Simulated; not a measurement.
The system is WS2 (Tungstenite, P6_3/mmc), space group P6_3/mmc.

Symmetry: P6_3/mmc, No. 194, hexagonal system. The conventional cell has a = 3.146 Å, b = 3.146 Å, c = 12.698 Å, α = 90.00°, β = 90.00°, γ = 120.00°. Nearest to W lie 6 S at 2.40 Å. S has 3 W at 2.40 Å nearest. Farther neighbours and most contacts between anions are not listed.

```
W S
1.0
     3.14608    0.00000    0.00000
    -1.57304    2.72459    0.00000
     0.00000    0.00000   12.69847
W S
2 4
Direct
  0.33333 0.66667 0.25000
  0.66667 0.33333 0.75000
  0.33333 0.66667 0.62655
  0.66667 0.33333 0.12655
  0.33333 0.66667 0.87345
  0.66667 0.33333 0.37345
```

Method: DFT PBEsol, scalar-relativistic, plane waves, PAW. Settings: cutoff 420 eV, 9×9×2 k-mesh, fixed occupations. With the field response the log warns that the k mesh is coarse for the force constants too, so the frequencies may not be converged. Spin-orbit coupling is left out, which can matter for the heavy elements here.

The database entry behind the starting cell differs from later determinations by our own check (an axis about 1.4 % long against later determinations), so it need not match the best structure at ambient conditions.

Q: What does the calculation give for the Born charge (rows field, columns displacement)?

Neutrality makes the Born charges add up to zero. Symmetry leaves 2 kinds of site among the 6 atoms, and equivalent atoms share their principal values. Mean Born charge (rows field, columns displacement): W1 -0.5794, S3 0.2897 e.

Born charge (rows field, columns displacement) (e), principal values of the symmetric part by kind of site:

```
atom  atoms with these values      low   middle     high     mean
  W1                        2  -0.6532  -0.6532  -0.4317  -0.5794
  S3                        4   0.2158   0.3266   0.3266   0.2897
```

In full for W1:

```
-0.6532  0.0000  0.0000
 0.0000 -0.6532  0.0000
 0.0000  0.0000 -0.4317
```

The run (DFPT phonons and Raman tensors, PBEsol, WS2, 6 atoms, k-mesh 9×9×2, cutoff 420 eV) took 9.7 min on 4 threads of Arm Neoverse V1, shared host.

[Logs are printed without paths, hosts, clocks, repeated set-up lines and the standing remarks that a program may print on its own settings, such as how far it seeks lower states.]

[Hosts, paths, dates, database ids (printed as entryN), source tags and the programs' standing remarks are cut or masked in the printed files.]
